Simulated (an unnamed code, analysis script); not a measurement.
**GdPdN: energy against the total moment**

Wanted: E(M), the field that holds each moment, and the spin susceptibility of GdPdN.

Calculated with the unnamed code; PBE with U = 4.2 eV on Gd f (ortho-atomic projectors), PAW set soft_1.

### 1. The starting structure

It takes space group P6_3/mmc (No. 194, hexagonal). The conventional cell has a = 4.092 Å, b = 4.092 Å, c = 7.527 Å, α = 90.00°, β = 90.00°, γ = 120.00°. Nearest to Gd lie 6 N at 3.02 Å and 6 Pd at 3.02 Å. N has 3 Pd at 2.36 Å and 6 Gd at 3.02 Å nearest. Nearest to Pd lie 3 N at 2.36 Å. Invented: GdPPd (P6_3/mmc) with N for P. Farther neighbours and most contacts between anions are not listed.

As a file:

```
Gd N Pd
1.0
     4.09172    0.00000    0.00000
    -2.04586    3.54353    0.00000
     0.00000    0.00000    7.52658
Gd N Pd
2 2 2
Cartesian
  0.0000 0.0000 0.0000
  0.0000 0.0000 3.7633
  2.0459 1.1812 1.8816
  0.0000 2.3624 5.6449
  2.0459 1.1812 5.6449
  0.0000 2.3624 1.8816
```

The cell was made by swapping elements in a known structure type, so the compound is hypothetical in this form.

The cell of this run holds 6 atoms, 2 of them with a starting moment; values «a cell» refer to the cell of the run in question.

### 2. The collinear state

The work starts on two spin channels, which tell the size of the moments.

input.yaml

```yaml
crystal:
  lattice:
    - [4.091719, 0.0, 0.0]
    - [-2.04586, 3.543533, 0.0]
    - [0.0, 0.0, 7.526577]
  atoms:
    - { symbol: Gd, position: [0.0, 0.0, 0.0], spin: 7.0 }
    - { symbol: Gd, position: [0.0, 0.0, 0.5], spin: 7.0 }
    - { symbol: "N", position: [0.66666667, 0.33333333, 0.25] }
    - { symbol: "N", position: [0.33333333, 0.66666667, 0.75] }
    - { symbol: Pd, position: [0.66666667, 0.33333333, 0.75] }
    - { symbol: Pd, position: [0.33333333, 0.66666667, 0.25] }
magnetization:
  spin_polarized: true
kpoints:
  mp_grid: { grid: [4, 4, 2] }
hamiltonian:
  xc: pbe
  hubbard:
    projectors: ortho-atomic
    sites: [{ species: Gd, l: f, u_eff: 4.2 }]
  pseudopotentials: { kind: paw, paw: { folder: soft_1 } }
scf:
  occupations: { method: fermi_dirac, width: 0.02 }
  max_iter: 120
  convergence: { dr2_threshold: 1.0e-08 }
output:
  write_density: true
  write_potential: true
  elf: true
  volumetric_format: npy
```

Started as:

```console
dft run input.yaml --threads 2 --pin off --max-ram 5120MiB --backend cpu --events-out ev --progress --plain --runs-dir out
```

Numbers of over 12 decimals in the logs are rounded to 6 here.

The log of the run:

```text
Engine: dft, aarch64-unknown-linux-gnu
Pseudopotentials: kind: paw
Pseudopotential: Gd, paw, valence charge 18, recommended cutoff 420 eV (normal), soft_1/Gd.paw
Pseudopotential: N, paw, valence charge 5, recommended cutoff 420 eV (normal), soft_1/N.paw
Pseudopotential: Pd, paw, valence charge 18, recommended cutoff 420 eV (normal), soft_1/Pd.paw
Functional definition: PBE
  parameter kappa = 0.804
  parameter beta = 0.066725
  exchange = pbe_x(kappa = kappa, mu = beta*pi^2/3)
  correlation = pbe_c(beta = beta)
Crystal: 6 atoms, lattice volume = 109.129 Å³
Basis set: ecut = 420 eV, 2113 PW (Γ)
Bands: 58, of which v1, the nominal top of the filled ones, is band 41 counted from 1 (40 counted from 0)
Symmetry: 24 space group operations
Space group: P63/mmc (ITA 194), of the structure as read, at distance tolerance 4.8e-5 Å
Magnetic group: BNS 194.263 (UNI 1493), of the structure as read, at distance tolerance 4.8e-5 Å
k-points: 8 of 32
Non-local potential: Gd, projectors of the file, l = 0: 3, l = 1: 2, l = 2: 2, l = 3: 3
Non-local potential: N, projectors of the file, l = 0: 2, l = 1: 2, l = 2: 1
Non-local potential: Pd, projectors of the file, l = 0: 2, l = 1: 2, l = 2: 2, l = 3: 1
PAW form: soft (Blöchl's): semilocal exchange-correlation on the pseudo side does not see the compensation charge
PAW one-centre angular grid: Gd, 590 points (default); XC on 64 Gauss nodes
PAW one-centre angular grid: N, 110 points (default); XC on 64 Gauss nodes
PAW one-centre angular grid: Pd, 590 points (default); XC on 64 Gauss nodes
Initial density: superposition of atomic densities (chi_scale 0.1, normalization cell, long waves kept (reshape's long-wave potential 0.00 eV rms))
Starting moments: Σ|m| = 14 μB on 2 of 6 sites
Initial wavefunctions: pseudopotential atomic-orbital guess
Functional: x = pbe(κ = 0.804, μ = 0.219515), c = pbe(β = 0.066725)
SCF iter   1: F=—  HF=-33398.678036 eV  |F-HF|=—  |Δ(HF+E_count)|=         —  Δρ=1.84e-1 (↑1.84e-1 ↓1.60e-1)  dr2=2.32e2  dr2_m=2.51e-1  M=13.463 μB ∫|m|=15.006 μB  β_m=0.30  ethr=3.10e-3  ⟨swp⟩=5.8  Hψ=3008  notcnv=0
Mixer restart at iter 1: flushing history
preconditioner: auto → Kerker (q_TF=auto, 2.601 Å⁻¹)  [metal: Δε(μ)=0.024 eV  Ē_g=10.172 eV  σ=0.020 eV  W_gap=0.27  n_scr=36 (ndim 8)  ℏωp=28.0 eV  f_vac=0.000  D(μ)=12.01/eV (n_scr^D=148)]
spin=Collinear: Kerker preconditioning applied to the charge; magnetization (m = ρ↑ − ρ↓) channel mixes plain (no charge-response kernel on spin).
SCF iter   2: F=—  HF=-33378.841884 eV  |F-HF|=—  |Δ(HF+E_count)|=    1.98e1  Δρ=3.64e-2 (↑3.50e-2 ↓3.64e-2)  dr2=2.64e0  dr2_m=2.64e-1  M=13.796 μB ∫|m|=14.067 μB  β_m=0.29  ethr=3.10e-3  ⟨swp⟩=4.0  Hψ=2560  notcnv=0  defer=51
preconditioner: auto → Resta (q_TF=auto, 2.601 Å⁻¹)  ε∞=8.4  [insulator: Δε(μ)=0.209 eV  Ē_g=10.310 eV  σ=0.020 eV  W_gap=0.68  n_scr=36 (ndim 8)  ℏωp=28.0 eV  f_vac=0.000  D(μ)=5.53/eV (n_scr^D=36)  ε∞_Penn≈8.4]
spin=Collinear: Resta preconditioning applied to the charge; magnetization (m = ρ↑ − ρ↓) channel mixes plain (no charge-response kernel on spin).
SCF iter   3: F=—  HF=-33378.807527 eV  |F-HF|=—  |Δ(HF+E_count)|=   3.44e-2  Δρ=2.44e-2 (↑2.08e-2 ↓2.44e-2)  dr2=5.27e-1  dr2_m=2.22e-1  M=13.884 μB ∫|m|=14.115 μB  β_m=0.55  ethr=3.10e-3  ⟨swp⟩=3.2  Hψ=1742  notcnv=0  defer=53
SCF iter   4: F=—  HF=-33379.530137 eV  |F-HF|=—  |Δ(HF+E_count)|=   7.23e-1  Δρ=1.45e-2 (↑8.23e-3 ↓1.45e-2)  dr2=1.15e-1  dr2_m=8.91e-2  M=14.010 μB ∫|m|=14.323 μB  β_m=0.77  ethr=6.42e-4  ⟨swp⟩=2.5  Hψ=1950  notcnv=0  defer=57
SCF iter   5: F=—  HF=-33380.048901 eV  |F-HF|=—  |Δ(HF+E_count)|=   5.19e-1  Δρ=8.61e-3 (↑3.58e-3 ↓8.61e-3)  dr2=1.80e-1  dr2_m=1.32e-2  M=14.244 μB ∫|m|=14.588 μB  β_m=0.89  ethr=1.40e-4  ⟨swp⟩=2.9  Hψ=1892  notcnv=0  defer=57
SCF iter   6: F=—  HF=-33380.135624 eV  |F-HF|=—  |Δ(HF+E_count)|=   8.67e-2  Δρ=3.62e-3 (↑3.62e-3 ↓2.69e-3)  dr2=4.56e-2  dr2_m=7.91e-4  M=14.312 μB ∫|m|=14.752 μB  β_m=0.73  ethr=1.40e-4  ⟨swp⟩=3.9  Hψ=1950  notcnv=0  defer=57
SCF iter   7: F=—  HF=-33380.116215 eV  |F-HF|=—  |Δ(HF+E_count)|=   1.94e-2  Δρ=1.08e-3 (↑8.47e-4 ↓1.08e-3)  dr2=5.40e-3  dr2_m=2.09e-4  M=14.312 μB ∫|m|=14.766 μB  β_m=0.77  ethr=5.56e-5  ⟨swp⟩=3.1  Hψ=1902  notcnv=0  defer=63
SCF iter   8: F=—  HF=-33380.118237 eV  |F-HF|=—  |Δ(HF+E_count)|=   2.02e-3  Δρ=6.54e-4 (↑3.68e-4 ↓6.54e-4)  dr2=1.41e-3  dr2_m=1.21e-4  M=14.312 μB ∫|m|=14.762 μB  β_m=0.89  ethr=6.59e-6  ⟨swp⟩=2.0  Hψ=1222  notcnv=0  defer=65
SCF iter   9: F=—  HF=-33380.118278 eV  |F-HF|=—  |Δ(HF+E_count)|=   4.10e-5  Δρ=3.11e-4 (↑1.32e-4 ↓3.11e-4)  dr2=8.86e-5  dr2_m=3.09e-5  M=14.312 μB ∫|m|=14.788 μB  β_m=0.85  ethr=1.72e-6  ⟨swp⟩=2.1  Hψ=1616  notcnv=0  defer=65
SCF iter  10: F=—  HF=-33380.118386 eV  |F-HF|=—  |Δ(HF+E_count)|=   1.08e-4  Δρ=4.74e-5 (↑4.74e-5 ↓2.58e-5)  dr2=2.54e-6  dr2_m=7.72e-7  M=14.312 μB ∫|m|=14.786 μB  β_m=0.93  ethr=1.08e-7  ⟨swp⟩=2.0  Hψ=1572  notcnv=0  defer=65
SCF iter  11: F=—  HF=-33380.118387 eV  |F-HF|=—  |Δ(HF+E_count)|=   7.71e-7  Δρ=2.12e-5 (↑1.56e-5 ↓2.12e-5)  dr2=2.88e-7  dr2_m=2.66e-7  M=14.312 μB ∫|m|=14.787 μB  β_m=0.96  ethr=3.09e-9  ⟨swp⟩=2.4  Hψ=1506  notcnv=0  defer=65
SCF iter  12: F=—  HF=-33380.118387 eV  |F-HF|=—  |Δ(HF+E_count)|=   5.89e-7  Δρ=5.80e-6 (↑4.79e-6 ↓5.80e-6)  dr2=5.41e-8  dr2_m=1.66e-8  M=14.312 μB ∫|m|=14.788 μB  β_m=0.98  ethr=3.51e-10  ⟨swp⟩=2.0  Hψ=1454  notcnv=0  defer=65
SCF iter  13: F=—  HF=-33380.118387 eV  |F-HF|=—  |Δ(HF+E_count)|=   4.48e-8  Δρ=2.73e-6 (↑2.27e-6 ↓2.73e-6)  dr2=3.28e-8  dr2_m=5.68e-10  M=14.312 μB ∫|m|=14.788 μB  β_m=0.85  ethr=6.60e-11  ⟨swp⟩=2.1  Hψ=1541  notcnv=0  defer=65
SCF iter  14: F=-33380.118387 eV  HF=-33380.118387 eV  |F-HF|=6.33e-10  |Δ(HF+E_count)|=   4.58e-9  Δρ=7.13e-7 (↑2.07e-7 ↓7.13e-7)  dr2=9.47e-10  dr2_m=1.00e-10  M=14.312 μB ∫|m|=14.788 μB  ethr=1.22e-11  ⟨swp⟩=9.4  Hψ=3123  notcnv=0
SCF 1 converged in 14 iterations: F = -33380.118387 eV  dr2 = 9.47e-10
  greatest PAW one-centre occupation: 0.999 electrons in one spin orbital (limit 2), on the Pd atom at site 5 (counted from 0), in its partial waves of l = 0
SCF converged after 14 iterations
Magnetization: 14.3124 μB (48.1562 up, 33.8438 down)
Absolute magnetization: 14.7888 μB (∫|ρ↑−ρ↓|, with the PAW one-centre terms)
Spin contamination: 0.0429 ħ² per cell (⟨S²⟩ above its minimum at these occupations)
Per-site moments (μB) at R_I (Å): [(7.080571, 1.245812), (7.080571, 1.245812), (-0.063320, 0.974472), (-0.063320, 0.974472), (-0.051421, 0.974472), (-0.051421, 0.974472)]
Free energy (F): -33380.118387 eV
Harris-Foulkes:  -33380.118387 eV  (|F-HF|=6.33e-10)
Internal energy: -33380.116440 eV  (E = F + TS)
E sigma→0 (E₀):  -33380.117414 eV
Entropy (-TS):   -0.001947 eV (-0.325 meV/atom)
Fermi energy:    14.006321 eV
--- Per-component energies (eV) ---
  E_band       = -490.249840
  E_kinetic    = 1845.033593
  E_local      = -9106.869717  (includes V_loc(G=0)·N_el)
  E_nonlocal   = 1711.599942
  E_hartree    = 3677.073508
  E_xc         = -822.503081
  E_vxc        = -927.149204  (∫ρ·V_xc dr)
  E_hubbard    = 0.278965  (on-site DFT+U / exact-exchange correction)
  E_vhub       = -29.057106  (the Hubbard potential's part of the band-sum identity)
  E_paw        = -20892.045272  (= ΣΔE_a)
  E_vpaw       = -1337.955737  (= ΣTr[D̂ρ^β])
  E_aug_tail   = 0.002051  (compensation charges beyond the density's cutoff)
  E_ewald      = -9792.686429
  E_smearing   = -0.001947  (= −TS)
  E_closure    = 0.000000  (closes the sum)
  Σ components = -33380.118387   (vs F -33380.118387, Δ=0.00e0)
--- Band table (eV; the first three rows and the last of 16) ---
  k-point 0 ↑: bands = [... 37 lower, 9.9877, 10.5041, 10.5041, 11.3847, 11.3847, 11.5296, 12.2219, 12.4063, ... 13 higher]
  k-point 1 ↑: bands = [... 37 lower, 9.7476, 10.8571, 10.8571, 10.8571, 10.8571, 11.8416, 11.8416, 13.8777, ... 13 higher]
  k-point 2 ↑: bands = [... 37 lower, 10.3896, 10.4685, 10.6821, 11.2542, 11.3098, 11.8050, 11.9525, 12.6149, ... 13 higher]
  k-point 7 ↓: bands = [... 37 lower, 15.6357, 15.6791, 15.6791, 15.7078, 15.7078, 15.7249, 15.7249, 15.7435, ... 13 higher]
Occupation matrices written to <dir>
```

Run time: 6.9 s. Hardware: 2 threads of Arm Neoverse V1, shared host; peak memory 0.49 GiB; 13 s of CPU time.

Spin moment in the atom's sphere by atom:

```
atom  spin moment in the atom's sphere (μB)
 Gd1                                   7.08
 Gd2                                   7.08
  N3                                  -0.06
  N4                                  -0.06
 Pd5                                  -0.05
 Pd6                                  -0.05
```

Tables count atoms from 1; parts of the log count from 0.

The run ends ferromagnetic, with a net moment of 14.3 μB a cell. Only this order was typed.

Spin density in the ac plane at fractional y = 0.333, with atoms of N and Pd within 0.2 Å of it.

Ten even steps from '_' (-0.053 e/Å³) to '@' (0.028 e/Å³), each cell a mean:
```
%%%%@@%%%%##################
####%%%%########******######
##############**********####
############****++====++**##
**************++------==****
**************==......--++**
**************==::::::--****
####****####**++======++**##
##############****++++**####
################******######
%%%%%%%%%%########**########
%%@@@@@@%%######******######
%%@@@@@@%%####**********####
##%%@@%%%%##**************##
####%%%%####******++******##
##########****++======++****
##########****++::__..==++**
**######****++==......--++**
**########**++==..__..--++**
##########****++==::--++****
####%%######****++++++******
##%%%%%%####**************##
%%%%@@@@%%####**********####
%%@@@@@@%%######******######
```
Columns run along a (4.1 Å), rows up along c (7.5 Å). Atoms in or near the plane, at fractional coordinates: N at (0.67, 0.25), Pd at (0.67, 0.75).

Valence density in the ac plane at fractional y = 0.333, with atoms of N and Pd within 0.2 Å of it. It is the smooth field of the valence electrons, not physical close to the nuclei.

Ten steps, logarithmic in the rise over the least value, from '_' (0 e/Å³) to '@' (16 e/Å³), each cell a mean:
```
__......____________________
____..__________........____
____________..::------::....
__________..::==******++::..
............--**%%@@%%##==::
............==##@@@@@@%%++::
............==**@@@@@@##==::
..______....::==######**--..
__________....::======--::..
______________....::......__
__......____________________
__......____________________
__......____________________
__......____________________
__......______....::::..____
..............::--====--....
............::--++**++==::..
....::......::==******++--..
............::==******++--..
..............--==++==--::..
__......____....::--::::..__
__......________......______
__......____________________
__......____________________
```
Columns run along a (4.1 Å), rows up along c (7.5 Å). Atoms in or near the plane, at fractional coordinates: N at (0.67, 0.25), Pd at (0.67, 0.75).

ELF in the ac plane at fractional y = 0.333, with atoms of N and Pd within 0.2 Å of it. It is the smooth field of the valence electrons, not physical close to the nuclei.

Ten even steps from '_' (0.05) to '@' (0.84), each cell a mean:
```
____....______..........____
____________..::::::::::..__
__________..::::--------::..
............::==========::..
..::::::::..--====::--==--..
::::----::..--==--::::==--..
::::----::..--==--::--==--..
............::==========--..
..______....::--======--::..
____________::::::::::::::..
______________..::::::::..__
__......________......______
__......________......______
____....______::--==--::..__
............::++##%%%%**--..
..::::::....==%%@@@@@@@@++::
..::::::..::**@@%%##%%@@##--
..::::::..::##@@++..==%%##==
..::::::..::**@@##==**@@##--
..::::::..::++%%@@@@@@@@**--
....::......--**%%@@%%##==..
____....____..--++++++==..__
__......________........____
__..::..____________________
```
Columns run along a (4.1 Å), rows up along c (7.5 Å). Atoms in or near the plane, at fractional coordinates: N at (0.67, 0.25), Pd at (0.67, 0.75).

### 3. The same state on a denser mesh

Levels at the Fermi energy are partly filled, so moments and energy differences can hang on the k-mesh, and the state is solved again on a denser one.

input.yaml, the sections that differ from step 2:

```yaml
crystal:
  lattice:
    - [4.091719, 0.0, 0.0]
    - [-2.04586, 3.543533, 0.0]
    - [0.0, 0.0, 7.526577]
  atoms:
    - { symbol: Gd, position: [0.0, 0.0, 0.0], spin: 7.08 }
    - { symbol: Gd, position: [0.0, 0.0, 0.5], spin: 7.08 }
    - { symbol: "N", position: [0.66666667, 0.33333333, 0.25] }
    - { symbol: "N", position: [0.33333333, 0.66666667, 0.75] }
    - { symbol: Pd, position: [0.66666667, 0.33333333, 0.75] }
    - { symbol: Pd, position: [0.33333333, 0.66666667, 0.25] }
kpoints:
  mp_grid: { grid: [11, 11, 5] }
basis:
  ecutwfc: 420.0
checkpoint:
  read: start
  write: ck
  compress: false
  write_wavefunctions: false
  write_every: 100000
# magnetization, hamiltonian, scf: as in step 2
# output: removed
```

The log of the run:

```text
[...]
Per-site moments (μB) at R_I (Å): [(7.049316, 1.245812), (7.049316, 1.245812), (-0.088116, 0.974472), (-0.088116, 0.974472), (-0.059388, 0.974472), (-0.059388, 0.974472)]
Free energy (F): -33380.166884 eV
[...]
Internal energy: -33380.165015 eV  (E = F + TS)
E sigma→0 (E₀):  -33380.165950 eV
Entropy (-TS):   -0.001870 eV (-0.312 meV/atom)
Fermi energy:    14.119131 eV
[...]
Occupation matrices written to <dir>
[key lines of the parts left out:]
SCF converged after 9 iterations
Magnetization: 14.0652 μB (48.0326 up, 33.9674 down)
```

Elapsed: 19 s, on 2 threads; peak memory 0.77 GiB.

Spin moment in the atom's sphere by atom:

```
atom  spin moment in the atom's sphere (μB)
 Gd1                                   7.05
 Gd2                                   7.05
  N3                                  -0.09
  N4                                  -0.09
 Pd5                                  -0.06
 Pd6                                  -0.06
```

The run ends ferromagnetic, with a net moment of 14.1 μB a cell, against 14.3 μB on the first mesh.

(Part 1 of 3 ends here.)

[Logs and program files are shortened in this print: banners, set-up blocks, solver, clock and traceback lines can be left out without a mark of their own.]

[Logs are printed without paths, hosts, clocks, repeated set-up lines and the standing remarks that a program may print on its own settings, such as how far it seeks lower states.]

[Hosts, paths, dates, database ids (printed as entryN), source tags and the programs' standing remarks are cut or masked in the printed files.]
